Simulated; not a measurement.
# Cost against accuracy in the optics of HgSe, part 2 of 2

Settings are changed, step by step, from a base run on HgSe.

DFT, PBE, plane-wave PAW, default files, scalar-relativistic, independent-particle optical response without local fields.

So far. Step 3 (Spin-orbit coupling): The conductivity's main peak above 1 eV goes from 6.68 to 6.63 eV and the Drude plasma energy along the first axis goes from 0.604 to 0.580 eV, at 4.6 times the base run's time. Step 5 (Volume, +4 %): The conductivity's main peak above 1 eV goes from 6.68 to 6.64 eV, the Drude plasma energy along the first axis goes from 0.604 to 0.614 eV and the centre of weight of the strongest loss peak goes from 14.7 to 14.4 eV, at about the same cost.

**6. Sum at the mesh points, shifted, 11×11×11 (continued)**

The Im ε has structure finer than the step of the table below, so its rows give means over 1 eV, whole bins alone (the curve runs from 0.3 to 30 eV). Peaks (eV: height): base run 2.1: 11.2, 5.1: 11.5, 6.7: 10.2; sum at the mesh points, shifted, 11×11×11 0.7: 10.5, 1.3: 11.2, 1.9: 13.0, 2.5: 11.1, 5.0: 11.6, 5.3: 10.8, 6.7: 10.4.

The runs together. Im ε against photon energy; means over each step:

```
photon energy (eV)  base run  sum at the mesh points, shifted, 11×11×11
                 1      5.38                                       6.18
                 2      8.67                                       8.26
                 3      6.79                                       6.87
                 4      5.13                                       5.17
                 5      8.26                                       8.22
                 6      5.57                                       5.51
                 7      7.40                                       7.33
                 8      4.15                                       4.25
                 9      2.73                                       2.72
                10      2.06                                       2.05
                11      1.35                                       1.36
                12      1.22                                       1.22
                13      1.30                                       1.30
                14     0.822                                      0.814
                15     0.702                                      0.705
                16     0.744                                      0.746
                17     0.498                                      0.501
                18     0.840                                      0.844
                19     0.911                                      0.903
                20     0.628                                      0.636
                21     0.599                                      0.591
                22     0.499                                      0.501
                23     0.500                                      0.501
                24     0.432                                      0.428
                25     0.475                                      0.481
                26     0.522                                      0.520
                27     0.443                                      0.447
                28     0.489                                      0.482
                29     0.468                                      0.475
```

The Drude plasma energy along the first axis goes from 0.604 to 0.561 eV and the centre of weight of the strongest loss peak goes from 14.7 to 14.8 eV, in 35 % of the base run's time.

**7. All-electron LAPW**

The same functional with all electrons and no frozen core.

This step: DFT, PBE, all-electron LAPW, scalar-relativistic, independent-particle optical response without local fields.

input.yaml

```yaml
crystal:
  lattice:
    - [0.0, 3.039, 3.039]
    - [3.039, 0.0, 3.039]
    - [3.039, 3.039, 0.0]
  atoms:
    - { symbol: Hg, position: [0.0, 0.0, 0.0] }
    - { symbol: Se, position: [0.75, 0.75, 0.75] }
kpoints:
  mp_grid: { grid: [8, 8, 8] }
scf:
  occupations: { method: fermi_dirac, width: 0.1 }
hamiltonian:
  xc: pbe
  pseudopotentials: { kind: all_electron, lapw: {} }
output:
  optics:
    e_range: [0, 20]
    de: 0.05
    sigma: 0.1
    drude_damping: 0.1
    nscf_kmesh: { grid: [15, 15, 15] }
    bands: { spectra_wanted_up_to: 20 }
```

Started as:

```console
> dft run input.yaml --threads 2 --pin off --max-ram 5120MiB --backend cpu --events-out ev --progress --plain --runs-dir out
```

Numbers of over 12 decimals in the logs are rounded to 6 here.

Output:

```text
[...]
Crystal: 2 atoms, lattice volume = 56.133 Å³
Basis set: ecut = 322.846462539704 eV, 725 PW (Γ), exchange–correlation at level 2
Bands: 41, of which v1, the nominal top of the filled ones, is band 34 counted from 1 (33 counted from 0)
[...]
k-points: 29 of 512 (time reversal used)
[...]
SCF 1 converged in 10 iterations: F = -599955.876847 eV  dr2 = 5.37e-13
[...]
SCF converged after 10 iterations
Free energy (F): -599955.876847 eV
[...]
Fermi energy:    10.658661 eV
[...]
(head of the table of spectra)
# intraband_term = drude
# n_periodic_directions = 3
[...]
# f_sum_interband_n_eff(xx yy zz) = 21.949557 21.949557 21.949557
# fermi_ev = 10.676672
# fermi_mp_grid = 15 15 15
# fermi_mp_shift = 0 0 0
# occupation_method = fermi_dirac
# smearing_width_ev = 1e-1
# intraband_participation_number = 28.912277 of 3375 mesh points
# intraband_mesh_spread = 2.595305
# drude_damping_ev = 1e-1
[...]
# drude_plasma_energy_ev(xx yy zz) = 0.571759 0.571759 0.571759
[...]
# f_sum_intraband_n_eff(xx yy zz) = 0.013309 0.013309 0.013309
# f_sum_n_eff(xx yy zz) = 21.963062 21.963062 21.963062 of n_electrons = 68.000000
# n_bands = 74
# n_bands_set_by = photon_energy
# valid_up_to_ev = 38.214419
```

Wall time 2.8 min (2 threads of Arm Neoverse N1, shared host); peak memory 0.62 GiB.

Numbers from this step:

* Drude plasma energy, first axis: 0.5718 eV
* bands summed: 74
* spectra valid up to: 38.21 eV
* electrons in the f-sum: 21.96

The sum runs over mesh points 0.12 Å⁻¹ apart with no interpolation, so peaks are partly noise of the mesh, and the Drude plasma energy, a sum over the Fermi surface, isn't converged.

The runs together. The Im ε by photon energy; read off at these points:

```
photon energy (eV)  base run  all-electron LAPW
               1.0      5.28               4.37
               2.0      9.19               11.0
               2.2      11.1               8.42
               2.4      9.58               12.6
               3.0      6.60               6.05
               4.0      5.01               3.45
               5.0      10.9               10.9
               6.0      5.11               5.16
               6.6      9.56               8.25
               7.0      6.44               7.72
               8.0      4.17               5.04
               9.0      2.75               2.39
              10.0      2.03               2.01
              11.0      1.50               1.70
              12.0      1.13               1.09
              13.0      1.26               1.17
              14.0     0.834              0.835
              15.0     0.665              0.599
              16.0     0.738              0.798
              17.0     0.429              0.479
              18.0     0.883              0.894
              19.0     0.952              0.924
              20.0     0.595              0.594
              21.0     0.598                  -
              22.0     0.450                  -
              23.0     0.478                  -
              24.0     0.443                  -
              25.0     0.499                  -
              26.0     0.547                  -
              27.0     0.409                  -
              28.0     0.489                  -
              29.0     0.477                  -
              30.0     0.531                  -
```

The Drude plasma energy along the first axis goes from 0.604 to 0.572 eV, in 55 % of the base run's time. Part of this change is the error of a sum at mesh points without interpolation, not the method.

**8. Runs side by side**

Missteps, static runs and runs along another axis are left out of this table.

Times are for 2 threads of Arm Neoverse N1, shared host. The runs compared:

```csv
no.,run,"Drude plasma energy, first axis (eV)",time,memory (GiB)
1,spectrum,0.6036,5.1 min,1.2
2,spin-orbit coupling,0.5802,24 min,1.6
3,"volume, +4 %",0.6136,5.1 min,1.3
4,"sum at the mesh points, shifted, 11×11×11 (k not converged)",0.5614,1.8 min,0.79
5,all-electron LAPW (k not converged),0.5718,2.8 min,0.62
```

**9. Outcome**

```json
{"main peak of the optical conductivity above 1 eV, first axis": "6.68 eV", "Drude plasma energy, first axis": "0.604 eV", "centre of weight of the strongest loss peak in the window, first axis": "14.7 eV"}
```

In words: The Drude plasma energy along the first axis, missteps apart, moves most in “sum at the mesh points, shifted, 11×11×11” (-7 %), “all-electron LAPW” (-5 %, partly through the sum over k) and “spin-orbit coupling” (-4 %). Along x the bare Drude plasma energy is 0.6 eV; Re ε first rises through zero at 0.11 eV, far lower, because interband transitions screen the carriers. Im ε is 19 there, so the loss peak at that energy is weak. Across the runs of step 8 the Drude plasma energy, first axis runs from 0.561 eV (sum at the mesh points, shifted, 11×11×11 (k not converged)) to 0.614 eV (volume, +4 %), while the wall time spans a factor of 13. In the base run ε includes the program's bounded estimate of what the bands above those summed add. The carriers' damping of 0.1 eV is typed, not computed; at 0.8 eV the carriers give 1 % of Im ε along the first axis; the rest comes from the sum over bands, which at low energy also holds close bands and the noise of the mesh. Spin-orbit coupling is left out of the base run although heavy atoms are present. Bands touch or overlap by little at this level, so the carriers are few and their weight hangs on smearing, mesh and functional. The Fermi-Dirac width of 0.1 eV acts as an electron temperature of 1200 K in the carriers' term. Besides steps told in other documents, this task had 1 step that the program refused or didn't finish; those not told in a step above aren't shown.

[Logs are printed without paths, hosts, clocks, repeated set-up lines and the standing remarks that a program may print on its own settings, such as how far it seeks lower states.]

[Hosts, paths, dates, database ids (printed as entryN), source tags and the programs' standing remarks are cut or masked in the printed files.]
